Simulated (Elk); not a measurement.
**Which kernel shows the exciton? All-electron spectra of KZnF3 (Pm-3m)**

Wanted: ε₂ and ε(0) of KZnF3 (Pm-3m) at five levels, with cost.

Method: PBE with a scissors shift, linear response and BSE, all-electron APW+lo, in Elk 11.2.3 (patched build).

## 1. Starting point

Symmetry: Pm-3m, No. 221, cubic system. Conventional cell: a = 4.050 Å, b = 4.050 Å, c = 4.050 Å, α = 90.00°, β = 90.00°, γ = 90.00°. Nearest to K lie 12 F at 2.86 Å. Zn has 6 F at 2.03 Å nearest. F has 2 Zn at 2.03 Å and 4 K at 2.86 Å nearest. Farther neighbours and most contacts between anions are not listed.

The cell and positions come from the Crystallography Open Database and are kept as given unless a step says otherwise.

## 2. Ground state

Input file elk.in:

```
tasks
  0

xctype
  20

rgkmax
  8.5

gmaxvr
  18.0

lmaxapw
  10

lmaxo
  8

nxlo
  2

lorbcnd
  .true.

autolinengy
  .true.

tshift
  .false.

ngridk
  6 6 6

swidth
  0.0005

maxscl
  80

sppath
  './'

avec
  7.6533908047 0.0000000000 0.0000000000
  0.0000000000 7.6533908047 0.0000000000
  0.0000000000 0.0000000000 7.6533908047

atoms
  3
  'K.in'
  1
  0.0000000000 0.0000000000 0.0000000000
  'Zn.in'
  1
  0.5000000000 0.5000000000 0.5000000000
  'F.in'
  3
  0.5000000000 0.5000000000 0.0000000000
  0.0000000000 0.5000000000 0.5000000000
  0.5000000000 0.0000000000 0.5000000000
```

Run with:

```console
$ OMP_NUM_THREADS=4 elk > log
```

Numbers of over 12 decimals in the logs are rounded to 6 here.

The log of the run:

```text
┌─────────────────────────┐
│ Elk code version 11.2.3 │
└─────────────────────────┘

All units are atomic (Hartree, Bohr, etc.)

┌─────────────────────────────────────────────────┐
│ Ground-state run starting from atomic densities │
└─────────────────────────────────────────────────┘

Lattice vectors :
   7.653390805       0.000000000       0.000000000
   0.000000000       7.653390805       0.000000000
   0.000000000       0.000000000       7.653390805

Reciprocal lattice vectors :
  0.8209675251       0.000000000       0.000000000
   0.000000000      0.8209675251       0.000000000
   0.000000000       0.000000000      0.8209675251

Unit cell volume      :    448.2927040
Brillouin zone volume :   0.5533219953

Muffin-tin inner radius fraction :   0.1000000000E-01

Nuclei treated as point charges

Species : 1 (K)
 parameters loaded from : K.in
 name : potassium
 nuclear charge    :   -19.00000000
 electronic charge :    19.00000000
 atomic mass :    71271.84090
 muffin-tin radius :    2.400000000
 number of radial points in muffin-tin :    993
 inner part over the whole radius :   0.9891652203E-02
 number on inner part of muffin-tin    :    697
 approximate nuclear radius :   0.6514746337E-04
 number of mesh points to nuclear radius :    319
 atomic positions (lattice), magnetic fields (Cartesian) :
  1 :   0.00000000  0.00000000  0.00000000    0.00000000  0.00000000  0.00000000

Species : 2 (Zn)
 parameters loaded from : Zn.in
 name : zinc
 nuclear charge    :   -30.00000000
 electronic charge :    30.00000000
 atomic mass :    119233.3130
 muffin-tin radius :    2.060015674
 number of radial points in muffin-tin :    993
 inner part over the whole radius :   0.9978851842E-02
 number on inner part of muffin-tin    :    699
 approximate nuclear radius :   0.7484757725E-04
 number of mesh points to nuclear radius :    341
 atomic positions (lattice), magnetic fields (Cartesian) :
  1 :   0.50000000  0.50000000  0.50000000    0.00000000  0.00000000  0.00000000

Species : 3 (F)
 parameters loaded from : F.in
 name : fluorine
 nuclear charge    :   -9.000000000
 electronic charge :    9.000000000
 atomic mass :    34631.97045
 muffin-tin radius :    1.716679728
 number of radial points in muffin-tin :    593
 inner part over the whole radius :   0.9922729441E-02
 number on inner part of muffin-tin    :    408
 approximate nuclear radius :   0.5278478738E-04
 number of mesh points to nuclear radius :    176
 atomic positions (lattice), magnetic fields (Cartesian) :
  1 :   0.50000000  0.50000000  0.00000000    0.00000000  0.00000000  0.00000000
  2 :   0.00000000  0.50000000  0.50000000    0.00000000  0.00000000  0.00000000
  3 :   0.50000000  0.00000000  0.50000000    0.00000000  0.00000000  0.00000000

Total number of atoms per unit cell :    5
Total muffin-tin volume :    158.0980359
[...]
Coulomb potential           :     -4085.6050834164
 nuclear-nuclear             :     -406.20461332670
 electron-nuclear            :     -5712.3798141030
 Hartree                     :      818.64375635139
 Madelung                    :     -3257.1381293701
 xc potential                :     -187.39002854132
 exchange                    :     -133.83285565401
 correlation                 :     -3.144203
 electron entropic           :    -0.11095593609342E-11
 total energy                :     -2698.7968474413

Difference between fixed linearisation and Fermi energies (dlefe) :  -0.1817213000

Density of states at Fermi energy :   0.2001345508E-06
 (states/Hartree/unit cell)

Estimated indirect band gap :   0.1340354046
 from k-point 19 to k-point 1
Estimated direct band gap   :   0.1952473002
 at k-point 1

Charges :
 core                        :    28.00000000
 valence                     :    48.00000000
 interstitial                :    4.235994304
 muffin-tins (core leakage)
  species : 1 (K)
   atom 1                    :    17.53530676     ( -0.1026395502E-06)
  species : 2 (Zn)
   atom 1                    :    28.02295269     (  0.6268549667E-03)
  species : 3 (F)
   atom 1                    :    8.735248751     ( -0.2819697560E-06)
[...]
total in muffin-tins        :    71.76400570
 total calculated charge     :    75.99924075
 total charge                :    76.00000000
 error                       :   0.7592505254E-03

[... loops left out ...]

┌──────────────────┐
│ Loop number : 16 │
└──────────────────┘

Energies :
 Fermi                       :     0.61267772680586E-01
 sum of occupied eigenvalues :     -1525.1433556350
 electron kinetic            :      2735.0585035565
 core electron kinetic       :      2410.3061332460
 Coulomb                     :     -5296.7034348284
 Coulomb potential           :     -4083.3527338607
 nuclear-nuclear             :     -406.20461332670
 electron-nuclear            :     -5707.8979678013
 Hartree                     :      817.39914629954
 Madelung                    :     -3255.0270678981
 xc potential                :     -176.84912533081
 exchange                    :     -133.35146797672
 correlation                 :     -3.145977
 electron entropic           :    -0.11095830874435E-11
 total energy                :     -2698.1423765998

Difference between fixed linearisation and Fermi energies (dlefe) :  -0.1646696918

Density of states at Fermi energy :   0.2001594033E-06
 (states/Hartree/unit cell)

Estimated indirect band gap :   0.1423753818
 from k-point 20 to k-point 1
Estimated direct band gap   :   0.2087336815
 at k-point 1

Charges :
 core                        :    28.00000000
 valence                     :    48.00000000
 interstitial                :    4.599534348
 muffin-tins (core leakage)
  species : 1 (K)
[...]
species : 2 (Zn)
[...]
species : 3 (F)
[...]
atom 2                    :    8.533319333     ( -0.2819169573E-06)
   atom 3                    :    8.533319333     ( -0.2819169573E-06)
 total in muffin-tins        :    71.40046565
 total calculated charge     :    75.99925103
 total charge                :    76.00000000
 error                       :   0.7489738968E-03

┌──────────────────────────────┐
│ Self-consistent loop stopped │
└──────────────────────────────┘

Warning : core states of species 2 leak from the muffin-tin :   0.6148077712E-03

Wrote STATE.OUT
```

Run time: 62 s. Hardware: 4 threads of Arm Neoverse V1, shared host; peak memory 0.41 GiB; 3.8 min of CPU time.

Gap 3.87 eV, least direct gap 5.68 eV on this mesh.

## 3. TB09 potential

The TB09 potential is fitted to give wider gaps than a GGA at the cost of a density functional; the difference of the two least direct gaps sets the scissors shift.

Edit elk.in of step 2 so:

```diff
@@ -4,3 +4,3 @@
 xctype
-  20
+  100 208 12
 
@@ -18,9 +18,3 @@
 
-nxlo
-  2
-
 lorbcnd
-  .true.
-
-autolinengy
   .true.
@@ -37,3 +31,12 @@
 maxscl
-  80
+  35
+
+mixtype
+  3
+
+epspot
+  1.e-5
+
+epsengy
+  1.0
```

Run with:

```console
$ OMP_NUM_THREADS=4 elk > log
```

The log of the run:

```text
┌─────────────────────────┐
│ Elk code version 11.2.3 │
└─────────────────────────┘

All units are atomic (Hartree, Bohr, etc.)

┌─────────────────────────────────────────────────┐
│ Ground-state run starting from atomic densities │
└─────────────────────────────────────────────────┘

Lattice vectors :
   7.653390805       0.000000000       0.000000000
   0.000000000       7.653390805       0.000000000
   0.000000000       0.000000000       7.653390805

Reciprocal lattice vectors :
  0.8209675251       0.000000000       0.000000000
[...]
species : 2 (Zn)
[...]
species : 3 (F)
[...]
atom 2                    :    8.792730233     ( -0.2821795939E-06)
   atom 3                    :    8.792730233     ( -0.2821795939E-06)
 total in muffin-tins        :    72.18612727
 total calculated charge     :    75.99935750
 total charge                :    76.00000000
 error                       :   0.6424979181E-03

Tran-Blaha '09 constant c :    1.525013244

┌──────────────────────────────┐
│ Self-consistent loop stopped │
└──────────────────────────────┘

Warning : core states of species 2 leak from the muffin-tin :   0.4677679294E-03

Wrote STATE.OUT
[key lines of the parts left out:]
total energy                :     -2560.1648198504
```

Wall time 3.3 min (4 threads); peak memory 0.44 GiB.

Gap 7.12 eV, least direct gap 9.22 eV on this mesh. The potential's own target was not met, but the gap had settled. The shift taken is 3.539 eV.

## 4. Shifted mesh for spectra

Spectra converge faster on a mesh shifted off the symmetry points, so the states are solved again there.

Edit elk.in of step 3 so:

```diff
@@ -4,3 +4,3 @@
 xctype
-  100 208 12
+  20
 
@@ -18,3 +18,9 @@
 
+nxlo
+  2
+
 lorbcnd
+  .true.
+
+autolinengy
   .true.
@@ -25,3 +31,3 @@
 ngridk
-  6 6 6
+  4 4 4
 
@@ -31,12 +37,9 @@
 maxscl
-  35
+  80
 
-mixtype
-  3
+vkloff
+  0.05 0.15 0.25
 
-epspot
-  1.e-5
-
-epsengy
-  1.0
+nempty
+  10
```

Run with:

```console
$ OMP_NUM_THREADS=4 elk > log
```

The log of the run:

```text
┌─────────────────────────┐
│ Elk code version 11.2.3 │
└─────────────────────────┘

All units are atomic (Hartree, Bohr, etc.)

┌─────────────────────────────────────────────────┐
│ Ground-state run starting from atomic densities │
└─────────────────────────────────────────────────┘

Lattice vectors :
   7.653390805       0.000000000       0.000000000
   0.000000000       7.653390805       0.000000000
   0.000000000       0.000000000       7.653390805

Reciprocal lattice vectors :
  0.8209675251       0.000000000       0.000000000
[...]
species : 1 (K)
[...]
species : 2 (Zn)
[...]
species : 3 (F)
[...]
atom 2                    :    8.533330755     ( -0.2819166522E-06)
   atom 3                    :    8.533330755     ( -0.2819166522E-06)
 total in muffin-tins        :    71.40049847
 total calculated charge     :    75.99925551
 total charge                :    76.00000000
 error                       :   0.7444878788E-03

┌──────────────────────────────┐
│ Self-consistent loop stopped │
└──────────────────────────────┘

Warning : core states of species 2 leak from the muffin-tin :   0.6148113327E-03

Wrote STATE.OUT
[key lines of the parts left out:]
total energy                :     -2698.1423931441
```

Run time: 3.1 min. Hardware: 4 threads; peak memory 0.53 GiB.

Gap 4.00 eV, least direct gap 5.76 eV on this mesh.

## 5. Independent particles

The simplest spectrum: a sum over transitions, no local fields.

Edit elk.in of step 4 so:

```diff
@@ -1,3 +1,4 @@
 tasks
-  0
+  120
+  121
 
@@ -33,8 +34,2 @@
 
-swidth
-  0.0005
-
-maxscl
-  80
-
 vkloff
@@ -44,2 +39,20 @@
   10
+
+swidth
+  0.00551
+
+scissor
+  0.13005
+
+gmaxrf
+  2.5
+
+wplot
+  364 100 0
+  0.0 0.6695
+
+optcomp
+  1 1
+  2 2
+  3 3
```

Run with:

```console
$ OMP_NUM_THREADS=4 elk > log
```

The log of the run:

```text
┌─────────────────────────────────┐
│ Elk code version 11.2.3 started │
└─────────────────────────────────┘

Info(readinput): the functional depends on the density's gradient
 muffin-tin radial points multiplied by    2.00000
 (not where nrmtscf is given)

┌────────────────────┐
│ Current task : 120 │
└────────────────────┘
Info(checkmt): changed muffin-tin radius of species 2 (Zn) from   2.4000 to   2.0600
Info(checkmt): changed muffin-tin radius of species 3 (F) from   2.0000 to   1.7167

Info(genpmat): 1 of 64 k-points
Info(genpmat): 2 of 64 k-points
[... further progress lines ...]

Info(writepmat):
 momentum matrix elements written to file PMAT.OUT

┌────────────────────┐
│ Current task : 121 │
└────────────────────┘
Info(dielectric): 1 of 64 k-points
Info(dielectric): 3 of 64 k-points
[... further progress lines ...]

Info(dielectric):
 dielectric tensor written to EPSILON_ij.OUT
 optical conductivity written to SIGMA_ij.OUT
 for components
  i = 1, j = 1
  i = 2, j = 2
  i = 3, j = 3

┌──────────────────┐
│ Elk code stopped │
└──────────────────┘
```

Run time: 6.6 s. Hardware: 4 threads; peak memory 0.27 GiB; 25 s of CPU time.

ε(0) = 2.11, tallest peak 2.19 at 16.62 eV.

## 6. RPA with local fields

Local fields come in through the Hartree kernel.

Edit elk.in of step 5 so:

```diff
@@ -1,4 +1,3 @@
 tasks
-  120
-  121
+  320
 
@@ -47,3 +46,3 @@
 gmaxrf
-  2.5
+  1.5
 
@@ -57,2 +56,5 @@
   3 3
+
+fxctype
+  1
```

Run with:

```console
$ OMP_NUM_THREADS=4 elk > log
```

The log of the run:

```text
┌─────────────────────────────────┐
│ Elk code version 11.2.3 started │
└─────────────────────────────────┘

Info(readinput): the functional depends on the density's gradient
 muffin-tin radial points multiplied by    2.00000
 (not where nrmtscf is given)

┌────────────────────┐
│ Current task : 320 │
└────────────────────┘
Info(checkmt): changed muffin-tin radius of species 2 (Zn) from   2.4000 to   2.0600
Info(checkmt): changed muffin-tin radius of species 3 (F) from   2.0000 to   1.7167
Info(tddftlr): 1 of 64 k-points
Info(tddftlr): 2 of 64 k-points
[... further progress lines ...]

Info(tddftlr):
 Dielectric tensor written to EPSILON_TDDFT_ij.OUT
 Inverse written to EPSINV_TDDFT_ij.OUT
 Macroscopic part written to EPSM_TDDFT_ij.OUT
 for components
  i = 1, j = 1
  i = 2, j = 2
  i = 3, j = 3

 Faraday angle parameters Δδ and Δβ written to FARADAY.OUT
 MOKE Kerr angle written to KERR_TDDFT.OUT
 Magnetic linear dichroism (MLD) spectrum written to MLD.OUT

 Note that the q-vector is zero and therefore the head of the
 tensor is a 3 × 3 matrix and the wings are 3 × ngrf matrices

┌──────────────────┐
│ Elk code stopped │
└──────────────────┘
```

Wall time 54 s (4 threads); peak memory 0.31 GiB; 3.5 min of CPU time.

ε(0) = 2.04, tallest peak 2.05 at 16.62 eV.

## 7. Bootstrap kernel

The bootstrap kernel is long-ranged and tied to the screening, and can bind an exciton.

Edit elk.in of step 6 so:

```diff
@@ -58,3 +58,3 @@
 fxctype
-  1
+  210
```

Run with:

```console
$ OMP_NUM_THREADS=4 elk > log
```

The log of the run:

```text
┌─────────────────────────────────┐
│ Elk code version 11.2.3 started │
└─────────────────────────────────┘

Info(readinput): the functional depends on the density's gradient
 muffin-tin radial points multiplied by    2.00000
 (not where nrmtscf is given)

┌────────────────────┐
│ Current task : 320 │
└────────────────────┘
Info(checkmt): changed muffin-tin radius of species 2 (Zn) from   2.4000 to   2.0600
Info(checkmt): changed muffin-tin radius of species 3 (F) from   2.0000 to   1.7167
Info(tddftlr): 1 of 64 k-points
Info(tddftlr): 2 of 64 k-points
[...]
Info(tddftlr): done 20 bootstrap iterations
 head of matrix v⁻¹⸍² f_xc v⁻¹⸍² :   0.3507241913
  multiplied by -4π gives α :   -4.407330171

Info(tddftlr):
 Dielectric tensor written to EPSILON_TDDFT_ij.OUT
 Inverse written to EPSINV_TDDFT_ij.OUT
 Macroscopic part written to EPSM_TDDFT_ij.OUT
 for components
  i = 1, j = 1
  i = 2, j = 2
  i = 3, j = 3

 Faraday angle parameters Δδ and Δβ written to FARADAY.OUT
 MOKE Kerr angle written to KERR_TDDFT.OUT
 Magnetic linear dichroism (MLD) spectrum written to MLD.OUT

 Note that the q-vector is zero and therefore the head of the
 tensor is a 3 × 3 matrix and the wings are 3 × ngrf matrices

┌──────────────────┐
│ Elk code stopped │
└──────────────────┘
```

Elapsed: 54 s, on 4 threads; peak memory 0.31 GiB.

ε(0) = 2.59, tallest peak 5.88 at 9.91 eV.

## 8. Adiabatic LDA kernel

A local kernel lacks the 1/q² term that binds excitons in a solid.

Edit elk.in of step 7 so:

```diff
@@ -58,3 +58,3 @@
 fxctype
-  210
+  3
```

Run with:

```console
$ OMP_NUM_THREADS=4 elk > log
```

The log of the run:

```text
┌─────────────────────────────────┐
│ Elk code version 11.2.3 started │
└─────────────────────────────────┘

Info(readinput): the functional depends on the density's gradient
 muffin-tin radial points multiplied by    2.00000
 (not where nrmtscf is given)

┌────────────────────┐
│ Current task : 320 │
└────────────────────┘
Info(checkmt): changed muffin-tin radius of species 2 (Zn) from   2.4000 to   2.0600
Info(checkmt): changed muffin-tin radius of species 3 (F) from   2.0000 to   1.7167
Info(tddftlr): 1 of 64 k-points
Info(tddftlr): 3 of 64 k-points
[... further progress lines ...]

Info(tddftlr):
 Dielectric tensor written to EPSILON_TDDFT_ij.OUT
 Inverse written to EPSINV_TDDFT_ij.OUT
 Macroscopic part written to EPSM_TDDFT_ij.OUT
 for components
  i = 1, j = 1
  i = 2, j = 2
  i = 3, j = 3

 Faraday angle parameters Δδ and Δβ written to FARADAY.OUT
 MOKE Kerr angle written to KERR_TDDFT.OUT
 Magnetic linear dichroism (MLD) spectrum written to MLD.OUT

 Note that the q-vector is zero and therefore the head of the
 tensor is a 3 × 3 matrix and the wings are 3 × ngrf matrices

┌──────────────────┐
│ Elk code stopped │
└──────────────────┘
```

The job ended after 58 s (4 threads; peak memory 0.31 GiB; 3.5 min of CPU time).

ε(0) = 2.09, tallest peak 2.18 at 16.62 eV.

## 9. Inverse dielectric matrix

The static inverse dielectric matrix screens the electron-hole attraction in the next steps.

Edit elk.in of step 8 so:

```diff
@@ -1,3 +1,3 @@
 tasks
-  320
+  180
 
@@ -46,3 +46,3 @@
 gmaxrf
-  1.5
+  2.5
 
@@ -56,5 +56,2 @@
   3 3
-
-fxctype
-  3
```

Run with:

```console
$ OMP_NUM_THREADS=4 elk > log
```

The log of the run:

```text
┌─────────────────────────────────┐
│ Elk code version 11.2.3 started │
└─────────────────────────────────┘

Info(readinput): the functional depends on the density's gradient
 muffin-tin radial points multiplied by    2.00000
 (not where nrmtscf is given)

┌────────────────────┐
│ Current task : 180 │
└────────────────────┘
Info(checkmt): changed muffin-tin radius of species 2 (Zn) from   2.4000 to   2.0600
Info(checkmt): changed muffin-tin radius of species 3 (F) from   2.0000 to   1.7167

Info(epsinv): 1 of 10 q-points
Info(epsinv): 2 of 10 q-points
[... further progress lines ...]

Info(writeepsinv):
 inverse RPA dielectric function, ϵ⁻¹(G,G',q,w), written to EPSINV.OUT

┌──────────────────┐
│ Elk code stopped │
└──────────────────┘
```

It took 18 min on 4 threads; peak memory 0.32 GiB; 70 min of CPU time.

## 10. BSE

Light makes an electron and a hole together. The Bethe-Salpeter equation adds their screened attraction and their exchange, in a window of bands around the gap.

Edit elk.in of step 9 so:

```diff
@@ -1,3 +1,5 @@
 tasks
-  180
+  185
+  186
+  187
 
@@ -57,2 +59,8 @@
 
+nvbse
+  4
+
+ncbse
+  4
+
 sppath
```

Run with:

```console
$ OMP_NUM_THREADS=4 elk > log
```

The log of the run:

```text
┌─────────────────────────────────┐
│ Elk code version 11.2.3 started │
└─────────────────────────────────┘

Info(readinput): the functional depends on the density's gradient
 muffin-tin radial points multiplied by    2.00000
 (not where nrmtscf is given)

┌────────────────────┐
│ Current task : 185 │
└────────────────────┘
Info(checkmt): changed muffin-tin radius of species 2 (Zn) from   2.4000 to   2.0600
Info(checkmt): changed muffin-tin radius of species 3 (F) from   2.0000 to   1.7167

Info(writehmlbse): setting up BSE Hamiltonian matrix
Info(hmlxbse): 1 of 64 k-points
Info(hmlxbse): 2 of 64 k-points
[... further progress lines ...]

Info(writehmlbse): BSE Hamiltonian matrix written to HMLBSE.OUT

┌────────────────────┐
│ Current task : 186 │
└────────────────────┘
Info(writeevbse): diagonalising the BSE Hamiltonian matrix

Info(writeevbse):
 BSE eigenvectors and eigenvalues written to EVBSE.OUT
 BSE eigenvalues written to EIGVAL_BSE.OUT

┌────────────────────┐
│ Current task : 187 │
└────────────────────┘

Info(dielectric_bse):
 dielectric tensor written to EPSILON_BSE_ij.OUT
 for components
  i = 1, j = 1
  i = 2, j = 2
  i = 3, j = 3

┌──────────────────┐
│ Elk code stopped │
└──────────────────┘
```

It took 3.5 min on 4 threads; peak memory 0.34 GiB.

ε(0) = 1.39, tallest peak 3.29 at 8.06 eV; lowest state 8.037 eV.

The ε₂, BSE has structure finer than the step of the table below, so its rows give means over 1 eV, whole bins alone (the curve runs from 0 to 18.2 eV). Peaks (eV: height): 8.1: 3.29, 8.7: 2.26, 12.1: 0.995.

Broadening 0.15 eV; scissors 3.54 eV from TB09; shifted mesh; transition window only; mean of xx, yy and zz. Limits: finite bands, cutoff and mesh; coarse k mesh; exciton not shown settled in the k mesh. The ε₂, BSE by photon energy; means over each step:

photon energy (eV), ε₂, BSE and a bar:
```
        1       0.00 
        2       0.00 
        3       0.01 
        4       0.01 
        5       0.02 
        6       0.03 #
        7       0.12 ##
        8       1.50 ##############################
        9       1.52 ##############################
       10       0.72 ##############
       11       0.41 ########
       12       0.66 #############
       13       0.48 #########
       14       0.19 ####
       15       0.06 #
       16       0.01 
       17       0.01
```

(Continued in part 2 of 2.)

[Paths, hosts, dates, memory and timing lines, banners, echoed tables and standing remarks are left out of the program output.]

[Logs are printed without paths, hosts, clocks, repeated set-up lines and the standing remarks that a program may print on its own settings, such as how far it seeks lower states.]

[Runs of the session that timed out or met a known fault of the program may be left out.]

[Hosts, paths, dates, database ids (printed as entryN), source tags and the programs' standing remarks are cut or masked in the printed files.]
